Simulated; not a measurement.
# The (110) face of fcc Ir (12-atom slab): surface electronic structure, part 2 of 3

Aim: the bands that angle-resolved photoemission would see on the (110) face of fcc Ir (12-atom slab), and the vacuum level. Spin–orbit coupling is left out of the bands unless a step names it.

DFT, PBEsol, plane-wave PAW, default files, scalar-relativistic.

So far, work function, upper face (eV): step 2 (relaxation) 5.07.

## 3. Layer-resolved bands, DOS and potential

The main run: bands along the zone's path, each state's share in the top and middle regions, the DOS and the planar potential.

The input, input.yaml:

```yaml
crystal:
  lattice:
    - [3.8312, 0.0, 0.0]
    - [0.0, 2.7090675001, 0.0]
    - [0.0, 0.0, 27.8998712505]
  atoms:
    - { symbol: Ir, position: [1.0, 0.0, 0.7617897248] }
    - { symbol: Ir, position: [0.5, 0.5, 0.7198726322] }
    - { symbol: Ir, position: [1.0, 0.0, 0.6687415059] }
    - { symbol: Ir, position: [0.5, 0.5, 0.6207787337] }
    - { symbol: Ir, position: [1.0, 0.0, 0.572824731] }
    - { symbol: Ir, position: [0.5, 0.5, 0.52427491] }
    - { symbol: Ir, position: [1.0, 0.0, 0.47572509] }
    - { symbol: Ir, position: [0.5, 0.5, 0.427175269] }
    - { symbol: Ir, position: [1.0, 0.0, 0.3792212663] }
    - { symbol: Ir, position: [0.5, 0.5, 0.3312584941] }
    - { symbol: Ir, position: [1.0, 0.0, 0.2801273678] }
    - { symbol: Ir, position: [0.5, 0.5, 0.2382102752] }
kpoints:
  mp_grid: { grid: [10, 14, 1] }
scf:
  occupations: { method: fermi_dirac, width: 0.05 }
  n_extra_bands: 11
hamiltonian:
  xc: pbesol
  pseudopotentials: { kind: paw }
output:
  forces: true
  write_potential: true
  volumetric_format: []
  efg: { contact_densities: true }
  dos:
    projected: true
    de: 0.05
    e_range: [-30, 12]
    method: { smearing: { sigma: 0.15, scheme: gaussian } }
  eigenstates:
    kpoints:
      - [0.5, 0.0, 0.0]
      - [0.4375, 0.0, 0.0]
      - [0.375, 0.0, 0.0]
      - [0.3125, 0.0, 0.0]
      - [0.25, 0.0, 0.0]
      - [0.1875, 0.0, 0.0]
      # [... 28 more points ...]
      - [0.5, 0.1, 0.0]
      - [0.5, 0.05, 0.0]
    e_range: [-8.0, 4.0]
    unfold:
      supercell_matrix: [[1, 0, 0], [0, 1, 0], [0, 0, 1]]
      layers:
        axis: 3
        edges: [0.09484, 0.305693, 0.432516, 0.567484, 0.694306, 0.905159]
```

The run is started by

```
$ dft run input.yaml --threads 4 --pin off --max-ram 12288MiB --backend cpu --events-out ev --progress --plain --runs-dir out
```

Numbers of over 12 decimals in the logs are rounded to 6 here.

Log:

```text
[...]
Ir: output.efg is read without spin–orbit coupling, which moves field gradients at and beside such atoms by some per cent and up to a factor of two; PAW files take it under magnetization.noncollinear and magnetization.spin_orbit
[...]
Crystal: 12 atoms, lattice volume = 289.572 Å³
Basis set: ecut = 420 eV, 5681 PW (Γ), exchange–correlation on 54×40×384 points (8 copies of the dense FFT grid, shifted against one another)
Bands: 113, of which v1, the nominal top of the filled ones, is band 102 counted from 1 (101 counted from 0)
Symmetry: 8 space group operations
[...]
k-points: 48 of 140
[...]
SCF iter   1: F=—  HF=-141584.168367 eV  |F-HF|=—  |Δ(HF+E_count)|=         —  Δρ=1.18e-2  dr2=6.84e0  ethr=1.77e-3  ⟨swp⟩=7.2  Hψ=22379  notcnv=0
[...]
SCF iter   9: F=-141584.085160 eV  HF=-141584.085160 eV  |F-HF|=1.90e-8  |Δ(HF+E_count)|=   1.60e-7  Δρ=3.05e-6  dr2=6.28e-8  ethr=4.90e-11  ⟨swp⟩=13.8  Hψ=47263  notcnv=0
SCF 1 converged in 9 iterations: F = -141584.085160 eV  dr2 = 6.28e-8
[...]
NSCF: frozen V_eff on 36 k-points
[...]
SCF converged after 9 iterations
Free energy (F): -141584.085160 eV
[...]
Internal energy: -141583.975088 eV  (E = F + TS)
E sigma→0 (E₀):  -141584.030124 eV
Entropy (-TS):   -0.110072 eV (-9.173 meV/atom)
Fermi energy:    12.915247 eV
[...]
--- Forces (eV/Å), atoms counted from 1 ---
  atom   1  Ir     0.00000000     0.00000000     0.02846352
  atom   2  Ir     0.00000000     0.00000000    -0.00864596
  atom   3  Ir     0.00000000     0.00000000    -0.04649967
  atom   4  Ir     0.00000000     0.00000000     0.02762932
  atom   5  Ir     0.00000000     0.00000000     0.09964201
  atom   6  Ir     0.00000000     0.00000000     0.15836532
  atom   7  Ir     0.00000000     0.00000000    -0.15836532
  atom   8  Ir     0.00000000     0.00000000    -0.09964201
  atom   9  Ir     0.00000000     0.00000000    -0.02762932
  atom  10  Ir     0.00000000     0.00000000     0.04649967
  atom  11  Ir     0.00000000     0.00000000     0.00864596
  atom  12  Ir     0.00000000     0.00000000    -0.02846352
  max |Σ_I F_I| component: 3.12e-17 eV/Å
--- PAW observables at the nuclei: V_zz in 10²¹ V/m², potentials from the cell's mean, atoms counted from 1 ---
  atom   1  Ir V_zz =   +19.825908   η = 0.7731   by run symmetry: allowed
            electrostatic potential = -15783.514874 V   contact ρ = 11152126.641557 e/Å³
  atom   2  Ir V_zz =    +1.251614   η = 0.5157   by run symmetry: allowed
            electrostatic potential = -15782.915708 V   contact ρ = 11152127.216917 e/Å³
  atom   3  Ir V_zz =    -2.076848   η = 0.5132   by run symmetry: allowed
            electrostatic potential = -15783.025537 V   contact ρ = 11152103.897585 e/Å³
  atom   4  Ir V_zz =    +2.199642   η = 0.9519   by run symmetry: allowed
            electrostatic potential = -15782.952198 V   contact ρ = 11152102.645464 e/Å³
  atom   5  Ir V_zz =    -1.932088   η = 0.5280   by run symmetry: allowed
            electrostatic potential = -15782.902389 V   contact ρ = 11152109.263060 e/Å³
  atom   6  Ir V_zz =    +0.893045   η = 0.1488   by run symmetry: allowed
            electrostatic potential = -15782.958106 V   contact ρ = 11152103.152000 e/Å³
  atom   7  Ir V_zz =    +0.893045   η = 0.1488   by run symmetry: allowed
            electrostatic potential = -15782.958106 V   contact ρ = 11152103.152000 e/Å³
  atom   8  Ir V_zz =    -1.932088   η = 0.5280   by run symmetry: allowed
            electrostatic potential = -15782.902389 V   contact ρ = 11152109.263060 e/Å³
  atom   9  Ir V_zz =    +2.199642   η = 0.9519   by run symmetry: allowed
            electrostatic potential = -15782.952198 V   contact ρ = 11152102.645464 e/Å³
  atom  10  Ir V_zz =    -2.076848   η = 0.5132   by run symmetry: allowed
            electrostatic potential = -15783.025537 V   contact ρ = 11152103.897585 e/Å³
  atom  11  Ir V_zz =    +1.251614   η = 0.5157   by run symmetry: allowed
            electrostatic potential = -15782.915708 V   contact ρ = 11152127.216917 e/Å³
  atom  12  Ir V_zz =   +19.825908   η = 0.7731   by run symmetry: allowed
            electrostatic potential = -15783.514874 V   contact ρ = 11152126.641557 e/Å³
--- Band table (eV; the first three rows and the last of 48) ---
  k-point 0: bands = [... 98 lower, 11.7719, 12.0926, 12.1049, 12.1267, 12.2121, 12.7147, 12.8659, 12.9018, ... 7 higher]
  k-point 1: bands = [... 98 lower, 11.8664, 11.8969, 12.0438, 12.2785, 12.2936, 12.5958, 12.9478, 13.1011, ... 7 higher]
  k-point 2: bands = [... 98 lower, 11.9395, 12.0012, 12.1022, 12.3676, 12.4615, 12.6231, 12.9235, 12.9696, ... 7 higher]
  k-point 47: bands = [... 98 lower, 13.5468, 13.5468, 13.6857, 13.6857, 13.7610, 13.7610, 13.8783, 13.8783, ... 7 higher]
```

Run time: 63 s. Hardware: 4 threads of Arm Neoverse V1, shared host; peak memory 1.7 GiB.

The column dr2 measures how far the density is from self-consistency, as an energy; F and HF (Harris–Foulkes) agree once it is small.

This step gave:

```
free energy                                    : -141584.0852 eV
energy at zero smearing                        : -141584.0301 eV
smearing term TS                               : 0.1101 eV
zero of energy                                 : Fermi level
share of occupied states in no projected shell : 0.0217 of the occupied states in the window
DOS at the Fermi level                         : 13.59 states/eV/cell
work function, upper face                      : 5.068 eV
work function, lower face                      : 5.068 eV
```

A(k,E), total over k along the path and E. Zero: Fermi level.

Ten even steps from '0' (0.4 eV⁻¹) to '9' (23.2 eV⁻¹), each cell a mean:
```
5442212112311126333222100033411320245
5422232221242353433243200212333222345
2232202111223532233332211211141123222
1124321343234222233321242000124211211
1131344334432313222222223000002311311
3222235433343254222021110333330133223
2212211323442323300112201333234113332
2222311234312232122211212011114323232
2322131210133021111132232221222572322
2344324433323511000002322212121334222
4446985322233421000001453222343022234
7776344554321122111112245444334324767
6532234333212102220122223533454545676
1122333333232111223331121244445634101
1113112322342211222222122444334562111
0121001112312234323321223233424232100
2100100000253432210012011211242111222
0100000222113312332201112333333002000
0011122111223442124421123311022300110
1112222222221233242365453112100230001
0012232212211112433446620000011134000
1222111222100013322222211111101114521
```
Columns: k along the path (Å⁻¹) from 0 to 3.96 (not evenly spaced); rows upwards: E (eV) from -7.7 to 0.562.

A(k,E), top over k along the path and E. Zero: Fermi level.

Values in eV⁻¹, 12 rows by 16 columns, each cell a mean:
```
2.17 1.51 1.20 0.84 1.64 1.53 1.97 1.65 1.44 0.97 0.42 1.27 1.54 1.29 1.30 2.14
0.94 1.31 0.95 0.98 1.05 1.89 1.30 1.40 1.54 1.50 1.45 0.76 1.38 1.15 1.29 0.99
0.89 1.31 1.88 2.17 1.88 1.08 1.22 1.03 1.08 1.63 1.23 0.72 1.07 1.06 1.11 0.77
1.33 1.24 0.91 1.18 1.09 1.13 1.20 0.82 0.62 0.77 0.74 1.41 1.35 1.32 1.27 1.43
1.24 1.27 1.51 0.76 1.12 0.97 0.87 0.75 0.84 0.82 1.05 0.83 0.78 1.90 1.92 1.25
1.70 2.14 2.42 2.43 1.69 1.70 0.84 0.15 0.10 0.74 1.33 0.89 1.10 0.97 0.97 1.54
1.90 1.26 0.94 1.21 1.09 0.95 0.91 0.72 0.80 1.10 1.41 1.86 2.03 1.97 2.23 2.07
0.81 1.00 0.90 1.12 1.61 1.21 0.78 1.37 1.45 0.83 1.02 1.69 1.69 2.00 1.22 0.78
0.44 0.49 0.48 0.45 0.71 1.72 1.94 1.27 1.10 1.38 1.39 0.97 0.99 1.10 0.70 0.48
0.29 0.30 0.48 0.69 0.66 0.98 0.97 0.96 0.80 0.59 0.66 0.94 0.94 0.64 0.99 0.35
1.17 1.20 1.08 0.72 0.84 0.54 0.76 1.21 1.50 1.57 1.15 0.60 0.59 0.70 0.55 1.14
0.54 0.54 0.54 0.68 0.53 0.36 0.70 0.86 0.73 0.70 0.41 0.39 0.40 0.39 0.92 0.68
```
Columns: k along the path (Å⁻¹) from 0 to 3.96 (not evenly spaced); rows upwards: E (eV) from -7.7 to 0.562.

A(k,E), middle over k along the path and E. Zero: Fermi level.

Ten even steps from '_' (0.1 eV⁻¹) to '@' (6.5 eV⁻¹), each cell a mean:
```
::--::........____..::__..__::++--::--::::..::______..----....::..__::--::
==--::....::..........::....--::::::::..::--..__________--..::........--==
..::::::..__..............::::..::::::::::....____________==__....::......
__....==::::..::::::..::--::....::::::--....__::____________--..__......__
........--------::----::::--..::::..::::--..____::__________..--..__......
::....__..--==------::==--::====::--..__........__::......____..--::::::::
..::....::....::::::++==::::::----____....::____..----==::--..____::--::..
--::::....__....--==::....::::::....::::__..--..::__....::..--....--::----
..::::::__....::::__..::::__--__........--..::::........::::::++==..::....
..::----::..::::........::==..____________..::::..........::..--====......
------++@@##--::..::..----==::______________==++::......::::::__::--::::--
++**##++--++====++==--........::..........::::--**------::::::....::++==++
**++::....::--------::__....__..::..____::::....--++----==--====--==**##**
__..::..--==--..::::::::..__....____..::::..::::..::--::--==++**--++::____
......--....::--::::..--::::............::::__....::============++........
____::..______....----..::....::::::--::..__..__::::--====..::--==..______
::..________________::++..::::......____....__....::__....--::____::--::::
....__________::::::::..==::..::::::....__..........::--------________....
____..______..__......::==++--::..::====........::--::..__::::--__________
______................::..::==::..--..::**--::++==....::..____::::________
____....::--::::::::....::....::++==--====##**::________________----______
__::::::::..............____..----..::..::----::____________::::::====..__
```
Columns: k along the path (Å⁻¹) from 0 to 3.96 (not evenly spaced); rows upwards: E (eV) from -7.7 to 0.562.

Peaks of A(k,E) at the labelled points: for each region the eleven nearest the zero at most, each over 6 % of that point's highest, and the highest may be left out; weight and spread sum the levels within three half widths or 0.3 eV, so near peaks share levels. Peaks of the spectral function, the first 40 of 94 rows:

```
point  weight on  E (eV)  A (1/eV)  weight near the peak  rms spread of levels (eV)
    X      total   -2.02     14.08                     4                      0.103
    X      total   -1.64     15.51                     4                      0.051
    X      total   -1.56     15.79                     4                      0.051
    X      total   -0.96     13.17                     2                          0
    X      total   -0.46     13.15                     2                          0
    X      total   -0.06     14.99                     6                      0.123
    X      total    0.08      15.9                     6                      0.123
    X      total    0.24     15.76                     8                      0.165
    X      total    0.42     16.94                     8                      0.159
    X      total     0.5      17.2                     8                      0.159
    X        top   -2.22      1.82                 0.602                      0.102
    X        top   -2.02      2.44                 0.602                      0.102
    X        top   -1.66     3.547                 0.713                      0.046
    X        top   -0.96     2.471                 0.376                          0
    X        top   -0.46     2.986                 0.462                          0
    X        top   -0.06     1.262                 0.804                      0.094
    X        top    0.08     3.458                 0.804                      0.094
    X        top    0.24     2.062                  1.69                      0.169
    X        top     0.4     4.697                 1.836                      0.146
    X        top     0.5     3.657                 1.836                      0.146
    X     middle   -2.22     4.511                  1.22                      0.102
    X     middle   -2.02     3.803                  1.22                      0.102
    X     middle   -1.56     3.682                 0.707                      0.044
    X     middle   -0.96     3.118                 0.475                          0
    X     middle   -0.46     3.116                 0.473                          0
    X     middle   -0.06     5.189                 1.517                      0.134
    X     middle    0.08     2.538                 1.517                      0.134
    X     middle    0.24     3.563                 1.208                      0.155
    X     middle    0.42     1.894                 1.253                      0.175
    X     middle     0.5     2.371                 1.253                      0.175
    Γ      total   -1.58     10.55                     4                      0.165
    Γ      total   -1.28     21.17                     6                      0.135
    Γ      total   -1.18      15.4                     5                      0.057
    Γ      total    -0.8     19.53                     4                      0.047
    Γ      total    -0.2     7.892                     3                      0.081
    Γ      total   -0.04     12.11                     3                      0.081
    Γ      total    0.42     7.326                     2                      0.116
    Γ        top   -1.74     1.273                 0.804                      0.191
    Γ        top   -1.56     2.093                 1.317                      0.176
    Γ        top   -1.26     5.856                 1.249                      0.045
```

The DOS has structure finer than the step of the table below, so its rows give means over 0.5 eV, whole bins alone (the curve runs from -12.9 to 0.325 eV). Peaks (eV: height): total -4.78: 16.2, -3.67: 20.9, -1.27: 14.3, 0.23: 14.1; Ir 5d -4.78: 15.0, -3.67: 18.9, -1.27: 13.2, 0.23: 13.2; Ir 6s -10.38: 0.813, -7.67: 3.15, -3.67: 1.31; Ir 6p* -3.67: 0.703, -2.98: 0.578, -2.17: 0.585, -1.18: 0.442.

* holds the states left over by the projection beside any projected weight of its own. DOS against E, zero at the Fermi level; means over each step; values in states/eV/cell:

```
E (eV)    total    Ir 5d    Ir 6s   Ir 6p*
 -12.0        0        0        0        0
 -11.5  0.00228        0  0.00227   8.2e-6
 -11.0    0.193   3.7e-4    0.191  0.00109
 -10.5    0.508  0.00425    0.498  0.00555
 -10.0    0.668   0.0149    0.643   0.0104
  -9.5     1.02   0.0479    0.950   0.0193
  -9.0     1.31    0.120     1.16   0.0284
  -8.5     2.09    0.422     1.63   0.0440
  -8.0     4.95     2.56     2.33   0.0659
  -7.5     9.24     6.29     2.84    0.107
  -7.0     12.2     9.90     2.21    0.130
  -6.5     13.1     11.3     1.58    0.169
  -6.0     10.8     9.81    0.804    0.189
  -5.5     11.3     10.4    0.616    0.260
  -5.0     15.0     13.9    0.739    0.345
  -4.5     14.0     12.9    0.777    0.370
  -4.0     16.9     15.3     1.05    0.513
  -3.5     19.1     17.5    0.996    0.575
  -3.0     13.7     12.4    0.755    0.528
  -2.5     12.1     11.0    0.679    0.445
  -2.0     13.3     12.3    0.567    0.477
  -1.5     13.9     13.0    0.573    0.399
  -1.0     12.0     11.1    0.470    0.405
  -0.5     11.7     10.9    0.470    0.364
   0.0     13.7     12.7    0.630    0.371
```

This run's widths, added to any smearing of the DOS itself: Gaussian 0.6 eV, Lorentzian 0.1 eV. Intensity against binding energy, zero at the Fermi level; values in % of the maximum within 13 eV:

```
binding energy (eV)  21.2 eV  40.8 eV  1486.7 eV  5950 eV
               -1.0     1.16     1.22       1.14     1.14
               -0.5     4.87     5.22       4.78     4.75
                0.0     37.5     40.5       36.8     36.5
                0.5     64.3     68.6       63.1     62.6
                1.0     68.6     71.6       67.7     67.2
                1.5     76.2     78.9       75.5     74.9
                2.0     74.6     78.2       73.6     73.1
                2.5     70.7     74.8       69.7     69.4
                3.0     79.0     81.6       78.3     78.1
                3.5     98.4     98.7       98.3     98.2
                4.0     92.2     92.0       92.3     92.4
                4.5     81.0     81.8       80.9     80.8
                5.0     79.5     81.2       79.2     78.9
                5.5     65.3     65.2       65.5     65.4
                6.0     61.0     59.7       61.7     62.1
                6.5     64.8     62.5       66.2     67.6
                7.0     56.3     52.5       58.7     61.3
                7.5     37.2     33.8       40.0     43.6
                8.0     17.1     15.1       19.3     22.7
                8.5     5.06     4.43       6.57     9.14
                9.0     1.81     1.56       2.87     4.76
                9.5    0.971    0.814       1.79     3.28
               10.0    0.591    0.487       1.19     2.27
               10.5    0.397    0.330      0.807     1.55
               11.0    0.276    0.247      0.455    0.776
               11.5        -    0.200      0.243    0.303
               12.0        -    0.169      0.184    0.202
               12.5        -    0.146      0.156    0.167
```

Maxima picked by a test of local sharpness, so broad peaks and shoulders can be missing; peaks within 0.45 eV of a curve's cut are left out. Valence peaks, by row:

```
photon energy (eV)  binding energy (eV)  height (% of the maximum within 13 eV)  main shell  its share (%)
              21.2                  6.5                                   64.88       Ir 5d          99.39
              21.2                  4.8                                   81.13       Ir 5d          99.37
              21.2                 3.65                                     100       Ir 5d          99.22
              21.2                 1.55                                   76.38       Ir 5d          99.29
              40.8                 6.45                                   62.71       Ir 5d          99.93
              40.8                 4.85                                    82.8       Ir 5d          99.92
              40.8                  3.6                                     100       Ir 5d          99.89
              40.8                 1.55                                   79.02       Ir 5d           99.9
              1487                  6.5                                   66.29       Ir 5d          97.55
              1487                 3.65                                     100       Ir 5d          98.77
              1487                 1.55                                   75.62       Ir 5d          99.07
              5950                 6.55                                   67.72       Ir 5d           93.7
              5950                 3.65                                     100       Ir 5d           96.9
              5950                 1.55                                   75.11       Ir 5d          97.67
```

(Part 2 of 3 ends here.)

[Logs are printed without paths, hosts, clocks, repeated set-up lines and the standing remarks that a program may print on its own settings, such as how far it seeks lower states.]

[Hosts, paths, dates, database ids (printed as entryN), source tags and the programs' standing remarks are cut or masked in the printed files.]

[Maps of the electrostatic potential energy from the program leave out the sawtooth potential of an applied field or a dipole correction, so their vacuum need not be flat; work functions include it.]
